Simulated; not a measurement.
# LiB (Imma): Grüneisen parameters, part 2 of 2

Aim: how the phonons of LiB (Imma) shift with volume, and the thermal expansion that follows.

DFT PBEsol, scalar-relativistic, plane waves, PAW; PAW set soft_1.

So far, highest frequency on the path or at a solved wavevector (cm⁻¹): step 2 (response at finite wavevector) 1351.

## Step 4: Phonons at the other volume, volume ratio 0.97

The phonons are repeated at this volume on the same k and q meshes.

Input file input.yaml:

```yaml
crystal:
  lattice:
    - [-1.5296808856, 3.0290000226, 2.7606322933]
    - [1.5296808856, -3.0290000226, 2.7606322933]
    - [1.5296808856, 3.0290000226, -2.7606322933]
  atoms:
    - { symbol: Li, position: [0.5, 0.5, 0.0] }
    - { symbol: Li, position: [0.0, 0.5, 0.5] }
    - { symbol: B, position: [0.5303146318, 0.7803146318, 0.75] }
    - { symbol: B, position: [0.4696853682, 0.2196853682, 0.25] }
kpoints:
  mp_grid: { grid: [16, 16, 16] }
hamiltonian:
  xc: pbesol
  pseudopotentials: { kind: paw, paw: { folder: soft_1 }, xc_functional: pbe }
scf:
  occupations: { method: methfessel_paxton, width: 0.2 }
output:
  eigenvalues: true
phonons:
  method: dfpt
  qmesh: [2, 2, 2]
  temperatures: { t_max: 1000, t_step: 50 }
  qpath:
    path:
      - [[0.0, 0.0, 0.0], [0.5, -0.5, 0.5], [0.31375924, -0.31375924, 0.68624076]]
      - [[-0.31375924, 0.31375924, 0.31375924], [0.0, 0.0, 0.0], [0.45766274, 0.45766274, -0.45766274]]
      - [[0.54233726, -0.45766274, 0.45766274], [0.5, -0.5, 0.5]]
      - [[0.0, 0.0, 0.0], [0.0, 0.5, 0.0], [0.25, 0.25, 0.25], [0.5, 0.0, 0.0], [0.0, 0.0, 0.0], [0.0, 0.0, 0.5], [0.25, 0.25, 0.25]]
    npoints: 10
```

On the command line:

```sh
> dft run input.yaml --threads 4 --pin off --max-ram 10240MiB --backend cpu --events-out ev --progress --plain --runs-dir out
```

Numbers of over 12 decimals in the logs are rounded to 6 here.

Output:

```text
[...]
Crystal: 4 atoms, lattice volume = 51.164 Å³
Basis set: ecut = 420 eV, 999 PW (Γ), exchange–correlation on 60×60×60 points (8 copies of the dense FFT grid, shifted against one another)
Bands: 10, of which v1, the nominal top of the filled ones, is band 6 counted from 1 (5 counted from 0)
Symmetry: 8 space group operations
k-points: 621 of 4096
[...]
SCF iter   1: F=—  HF=-713.443640 eV  |F-HF|=—  |Δ(HF+E_count)|=         —  Δρ=6.99e-2  dr2=5.11e0  ethr=3.10e-3  ⟨swp⟩=5.1  Hψ=37895  notcnv=0
[...]
SCF iter   9: F=-711.546568 eV  HF=-711.546568 eV  |F-HF|=0.00e0  |Δ(HF+E_count)|=  6.25e-12  S|Δr|=    0.00e0  Δρ=2.36e-8  dr2=1.71e-13  ethr=1.00e-12  ⟨swp⟩=6.1  Hψ=30388  notcnv=0
SCF 1 converged in 9 iterations: F = -711.546568 eV  dr2 = 1.71e-13
[...]
SCF iter   4: F=-711.546568 eV  HF=-711.546568 eV  |F-HF|=3.07e-12  |Δ(HF+E_count)|=  4.77e-12  S|Δr|=    0.00e0  Δρ=6.69e-8  dr2=4.42e-12  ethr=1.00e-12  ⟨swp⟩=3.0  Hψ=19093  notcnv=0
SCF 2 converged in 4 iterations: F = -711.546568 eV  dr2 = 4.42e-12
[...]
NSCF: frozen V_eff on 621 k-points
[...]
SCF converged after 9 iterations
[...]
Free energy (F): -711.546568 eV
[...]
Internal energy: -711.547420 eV  (E = F + TS)
E sigma→0 (E₀):  -711.546781 eV
Entropy (-TS):   0.000852 eV (0.213 meV/atom)
Fermi energy:    3.014355 eV
[...]
--- Band table (eV; the first three rows and the last of 621) ---
[...]
ASR residual: 1.566e-5 → 0.000e0 eV/Å²; symmetrization residual: 1.173e-7 eV/Å²
  ASR residual per site (eV/Å²): 1.70e-6 1.70e-6 1.57e-5 1.57e-5
[...]
--- Phonons (arbitrary-q DFPT): 5 irreducible q on the 2×2×2 mesh ---
[...]
interpolated dispersion: 114 rows × 12 modes
[...]
zero-point energy: 0.345149 eV/cell   skipped modes (ω ≤ 0): 86, of them read as no rigid motion or as one in doubt: 83 (1.953e-2 modes/cell left out, lowest -62.64 cm⁻¹)   left out of the sums: 1.66e-3 of the cell's modes: C_V's classical limit lies that fraction below 3 k_B per atom; for a crystal, a wire or a layer, F and S can be off by more, and a phonons.interpolated_qmesh denser along its periods is the remedy for the sampling
```

Elapsed: 6.7 min, on 4 threads of Arm Neoverse V1, shared host; peak memory 2.6 GiB; 26 min of CPU time.

Numbers from this step:

| Property | Result |
| --- | --- |
| sum-rule residual before enforcement | 1.57e-5 eV/Å² |
| lowest frequency on the path | -62.64 cm⁻¹ |
| highest frequency on the path or at a solved wavevector | 1361 cm⁻¹ |
| highest optical mode at the zone centre (no LO-TO term) | 1353 cm⁻¹ |
| lowest optical zone-centre mode | 210.5 cm⁻¹ |
| lowest mode on the q mesh (acoustic modes at Γ apart) | -62.64 cm⁻¹ |

Frequencies (cm⁻¹) solved at each irreducible wavevector; negative means imaginary. Frequencies by wavevector, by row:

```
q in reciprocal lattice units  star  mode 1  mode 2  mode 3  mode 4  mode 10  mode 11  mode 12
                        0 0 0     1       0       0       0   210.5    588.7    601.1     1353
                     0 0 -0.5     2   196.2   196.2   284.4   284.4    613.4     1120     1120
                     0 -0.5 0     2   118.8   217.1   288.6   310.1    621.1     1115     1125
                  0 -0.5 -0.5     2      74   113.1     190   203.5    594.8    660.6     1361
               -0.5 -0.5 -0.5     1   -62.6     169     225   266.8    629.7    669.1     1351
```

The highest optical mode at the zone centre (no LO-TO term) is 1353.0 cm⁻¹, +10.3 cm⁻¹ against the base run.

## Step 5: Relaxing at another volume, volume ratio 1.03

The volume is scaled by 1.03 and held, while shape and atoms relax as far as symmetry allows. The modes can then be followed against volume.

input.yaml, the sections that differ from step 4:

```yaml
crystal:
  lattice:
    - [-1.5505432187, 3.0808555336, 2.8432756186]
    - [1.5505432187, -3.0808555336, 2.8432756186]
    - [1.5505432187, 3.0808555336, -2.8432756186]
  atoms:
    - { symbol: Li, position: [0.5, 0.5, 0.0] }
    - { symbol: Li, position: [0.0, 0.5, 0.5] }
    - { symbol: B, position: [0.5283069027, 0.7783069027, 0.75] }
    - { symbol: B, position: [0.4716930973, 0.2216930973, 0.25] }
output:
  forces: true
  stress: true
  eigenvalues: true
  write_density: true
  write_potential: true
  elf: true
  volumetric_format: npy
relax:
  adjacent_minimum: "off"
  f_tol: 0.001
  max_steps: 60
  cell: { stress_tol: 0.01, fix: [volume] }
# kpoints, hamiltonian, scf: as in step 4
# phonons: removed
```

Output:

```text
[...]
Crystal: 4 atoms, lattice volume = 54.329 Å³
Basis set: ecut = 420 eV, 1083 PW (Γ), exchange–correlation on 60×60×60 points (8 copies of the dense FFT grid, shifted against one another)
Bands: 10, of which v1, the nominal top of the filled ones, is band 6 counted from 1 (5 counted from 0)
Symmetry: 8 space group operations
[...]
k-points: 621 of 4096
[...]
--- Relaxed structure (5 steps of the walk, 5 accepted, 1 SCFs on fresh bases) ---
[...]
cell:  # Å, volume = 54.3293 Å³
    - [-1.540878, 3.075172, 2.866398]
    - [1.540878, -3.075172, 2.866398]
    - [1.540878, 3.075172, -2.866398]
  atoms:
    - { symbol: Li, position: [0.5, 0.5, 1.604319515358354e-19] }
    - { symbol: Li, position: [0, 0.5, 0.5] }
    - { symbol: B, position: [0.526442, 0.776442, 0.750000] }
    - { symbol: B, position: [0.473558, 0.223558, 0.25] }
[key lines of the parts left out:]
SCF converged after 5 iterations
Free energy (F): -711.546914 eV
Fermi energy:    2.759612 eV
P = ⅓ Tr σ = -0.9729 GPa (-9.729 kbar)
```

Wall time 33 s (4 threads); peak memory 0.67 GiB.

The steps of the relaxation:

```csv
step,energy less that of the first step (eV),largest force component (eV/Å),pressure (GPa),volume (Å³)
1,0.0000,0.1363,-1.89,54.33
2,-0.0037,0.0960,-1.33,54.33
3,-0.0045,0.0395,-1.02,54.33
4,-0.0046,0.0073,-0.97,54.33
5,-0.0046,0.0006,-0.97,54.33
6*,-0.0046,0.0005,-0.97,54.33
```

Relaxation steps marked * repeat the geometry before them on a plane-wave basis chosen anew for their cell, so energy and pressure can jump there.

The run keeps the 8 symmetry operations that it works with, so distortions that break them were not tested.

| conventional cell, symmetrised | before | after | change |
| --- | --- | --- | --- |
| a (Å) | 3.101 | 3.082 | -0.6 % |
| b (Å) | 6.162 | 6.150 | -0.2 % |
| c (Å) | 5.687 | 5.733 | +0.8 % |
| volume (Å³/atom) | 13.58 | 13.58 | -0.0 % |

The atoms that moved most (Å, as changes of fractional coordinates times the final cell):

| atom | dx | dy | dz | length |
| --- | --- | --- | --- | --- |
| B3 | 0.000 | 0.000 | -0.011 | 0.011 |
| B4 | 0.000 | 0.000 | 0.011 | 0.011 |

Numbers from this step:

```yaml
pressure: -0.9729 GPa
volume_per_atom: 13.58 Å³
```

The relaxation ends with a largest force component of 5.2e-4 eV/Å.

## Step 6: Phonons at the other volume, volume ratio 1.03

The phonons are repeated at this volume on the same k and q meshes.

Input file input.yaml:

```yaml
crystal:
  lattice:
    - [-1.5408778077, 3.0751721589, 2.8663982925]
    - [1.5408778077, -3.0751721589, 2.8663982925]
    - [1.5408778077, 3.0751721589, -2.8663982925]
  atoms:
    - { symbol: Li, position: [0.5, 0.5, 0.0] }
    - { symbol: Li, position: [0.0, 0.5, 0.5] }
    - { symbol: B, position: [0.5264423091, 0.7764423091, 0.75] }
    - { symbol: B, position: [0.4735576909, 0.2235576909, 0.25] }
kpoints:
  mp_grid: { grid: [16, 16, 16] }
hamiltonian:
  xc: pbesol
  pseudopotentials: { kind: paw, paw: { folder: soft_1 }, xc_functional: pbe }
scf:
  occupations: { method: methfessel_paxton, width: 0.2 }
output:
  eigenvalues: true
phonons:
  method: dfpt
  qmesh: [2, 2, 2]
  temperatures: { t_max: 1000, t_step: 50 }
  qpath:
    path:
      - [[0.0, 0.0, 0.0], [0.5, -0.5, 0.5], [0.31276789, -0.31276789, 0.68723211]]
      - [[-0.31276789, 0.31276789, 0.31276789], [0.0, 0.0, 0.0], [0.4672072, 0.4672072, -0.4672072]]
      - [[0.5327928, -0.4672072, 0.4672072], [0.5, -0.5, 0.5]]
      - [[0.0, 0.0, 0.0], [0.0, 0.5, 0.0], [0.25, 0.25, 0.25], [0.5, 0.0, 0.0], [0.0, 0.0, 0.0], [0.0, 0.0, 0.5], [0.25, 0.25, 0.25]]
    npoints: 10
```

Output:

```text
[...]
Crystal: 4 atoms, lattice volume = 54.329 Å³
Basis set: ecut = 420 eV, 1099 PW (Γ), exchange–correlation on 60×60×60 points (8 copies of the dense FFT grid, shifted against one another)
Bands: 10, of which v1, the nominal top of the filled ones, is band 6 counted from 1 (5 counted from 0)
Symmetry: 8 space group operations
k-points: 621 of 4096
[...]
Entropy (-TS):   0.000844 eV (0.211 meV/atom)
Fermi energy:    2.759612 eV
[...]
--- Band table (eV; the first three rows and the last of 621) ---
[...]
ASR residual: 2.168e-5 → 0.000e0 eV/Å²; symmetrization residual: 1.043e-7 eV/Å²
  ASR residual per site (eV/Å²): 2.57e-6 2.57e-6 2.17e-5 2.17e-5
[...]
--- Phonons (arbitrary-q DFPT): 5 irreducible q on the 2×2×2 mesh ---
[...]
interpolated dispersion: 114 rows × 12 modes
[...]
[key lines of the parts left out:]
SCF converged after 9 iterations
Free energy (F): -711.546914 eV
```

Wall time 6.9 min (4 threads); peak memory 2.7 GiB.

This step gave:

* sum-rule residual before enforcement: 2.17e-5 eV/Å²
* lowest frequency on the path: 0 cm⁻¹
* highest frequency on the path or at a solved wavevector: 1340 cm⁻¹
* mean frequency: 447.3 cm⁻¹
* highest optical mode at the zone centre (no LO-TO term): 1331 cm⁻¹
* lowest optical zone-centre mode: 198.4 cm⁻¹
* lowest mode on the q mesh (acoustic modes at Γ apart): 60.46 cm⁻¹

The highest optical mode at the zone centre (no LO-TO term) is 1331.4 cm⁻¹, -11.3 cm⁻¹ against the base run.

## Step 7: Grüneisen parameters

The Grüneisen parameter of a mode is minus the logarithmic change of its frequency with volume, −d ln ω / d ln V; weighted by heat capacity it gives the expansion.

Numbers from this step:

| Quantity | Value |
| --- | --- |
| bulk modulus | 34.3 GPa |

The phonon branches at the labelled points (cm⁻¹):

| point | branch 1 | branch 2 | branch 3 | branch 4 | branch 9 | branch 10 | branch 11 | branch 12 |
| --- | --- | --- | --- | --- | --- | --- | --- | --- |
| Γ | 0 | 0 | 0 | 214 | 557 | 577 | 577 | 1343 |
| halfway | 109 | 123 | 190 | 206 | 503 | 600 | 624 | 1344 |
| X | 10 | 158 | 210 | 250 | 444 | 613 | 652 | 1341 |
| halfway | 57 | 242 | 270 | 315 | 521 | 609 | 662 | 1321 |
| F0 | 110 | 279 | 293 | 305 | 600 | 602 | 927 | 1235 |
| jump to Σ0 | 110 | 279 | 293 | 305 | 600 | 602 | 927 | 1235 |
| halfway | 158 | 187 | 227 | 242 | 575 | 582 | 819 | 1275 |
| Γ | 0 | 0 | 0 | 214 | 557 | 577 | 577 | 1343 |
| halfway | 76 | 118 | 167 | 212 | 512 | 598 | 629 | 1349 |
| Λ0 | 24 | 156 | 210 | 250 | 447 | 612 | 652 | 1341 |
| jump to G0 | 24 | 156 | 210 | 250 | 447 | 612 | 652 | 1341 |
| halfway | 15 | 157 | 210 | 250 | 445 | 612 | 652 | 1341 |
| X | 10 | 158 | 210 | 250 | 444 | 613 | 652 | 1341 |
| jump to Γ | 0 | 0 | 0 | 214 | 557 | 577 | 577 | 1343 |
| halfway | 142 | 165 | 221 | 250 | 582 | 584 | 705 | 1307 |
| R | 125 | 220 | 286 | 308 | 597 | 598 | 1110 | 1119 |
| halfway | 145 | 213 | 292 | 303 | 597 | 598 | 1113 | 1119 |
| W | 184 | 184 | 299 | 299 | 598 | 598 | 1118 | 1118 |
| halfway | 167 | 191 | 194 | 270 | 578 | 607 | 712 | 1311 |
| S | 76 | 105 | 190 | 208 | 547 | 570 | 643 | 1351 |
| halfway | 52 | 75 | 147 | 217 | 551 | 569 | 621 | 1347 |
| Γ | 0 | 0 | 0 | 214 | 557 | 577 | 577 | 1343 |
| halfway | 160 | 166 | 223 | 234 | 573 | 586 | 707 | 1305 |
| T | 199 | 199 | 284 | 284 | 592 | 592 | 1115 | 1115 |
| halfway | 192 | 192 | 291 | 291 | 595 | 595 | 1116 | 1116 |
| W | 184 | 184 | 299 | 299 | 598 | 598 | 1118 | 1118 |

The same for volume x 0.97:

| point | branch 1 | branch 2 | branch 3 | branch 4 | branch 9 | branch 10 | branch 11 | branch 12 |
| --- | --- | --- | --- | --- | --- | --- | --- | --- |
| Γ | 0 | 0 | 0 | 210 | 583 | 589 | 601 | 1353 |
| X | -63 | 169 | 225 | 267 | 463 | 630 | 669 | 1351 |
| F0 | 98 | 280 | 299 | 309 | 619 | 621 | 932 | 1242 |
| Σ0 | 98 | 280 | 299 | 309 | 619 | 621 | 932 | 1242 |
| Γ | 0 | 0 | 0 | 210 | 583 | 589 | 601 | 1353 |
| Λ0 | -57 | 166 | 225 | 267 | 466 | 630 | 668 | 1351 |
| G0 | -57 | 166 | 225 | 267 | 466 | 630 | 668 | 1351 |
| X | -63 | 169 | 225 | 267 | 463 | 630 | 669 | 1351 |
| Γ | 0 | 0 | 0 | 210 | 583 | 589 | 601 | 1353 |
| R | 119 | 217 | 289 | 310 | 617 | 621 | 1115 | 1125 |
| W | 180 | 180 | 308 | 308 | 620 | 620 | 1123 | 1123 |
| S | 74 | 113 | 190 | 204 | 558 | 595 | 661 | 1361 |
| Γ | 0 | 0 | 0 | 210 | 583 | 589 | 601 | 1353 |
| T | 196 | 196 | 284 | 284 | 613 | 613 | 1120 | 1120 |

The same for volume x 1.03:

```
point  branch 1  branch 2  branch 3  branch 4  branch 9  branch 10  branch 11  branch 12
    Γ         0         0         0       198       533        554        566       1331
    X        60       147       195       235       426        597        636       1330
   F0       119       278       288       300       581        585        924       1228
   Σ0       119       278       288       300       581        585        924       1228
    Γ         0         0         0       198       533        554        566       1331
   Λ0        63       145       195       235       428        597        636       1331
   G0        63       145       195       235       428        597        636       1331
    X        60       147       195       235       426        597        636       1330
    Γ         0         0         0       198       533        554        566       1331
    R       131       222       283       306       577        577       1105       1113
    W       188       188       291       291       577        577       1112       1112
    S        78        98       190       212       537        546        626       1340
    Γ         0         0         0       198       533        554        566       1331
    T       201       201       282       282       572        572       1109       1109
```

## Step 8: Outcome

| Quantity | Value |
| --- | --- |
| bulk modulus | 34.3 GPa |

What this shows: No expansion is given, because modes are imaginary at one volume or more. The highest optical mode at Γ goes from 1353 to 1331 cm⁻¹ as the cell grows, a Grüneisen parameter of 0.27. Branches are matched by rank, so values near crossings are rough. The q mesh stands for a supercell only 6.1 Å across, so branches between the solved wavevectors are rough. With no gap, or one that is small against the smearing, the frequencies hang on the k mesh and the smearing, most of all near Kohn anomalies. The PAW files were made for PBE and serve the other functionals too. A phonon run warned that its eigensolver left some bands unconverged in a pass.

[Logs are printed without paths, hosts, clocks, repeated set-up lines and the standing remarks that a program may print on its own settings, such as how far it seeks lower states.]

[Hosts, paths, dates, database ids (printed as entryN), source tags and the programs' standing remarks are cut or masked in the printed files.]
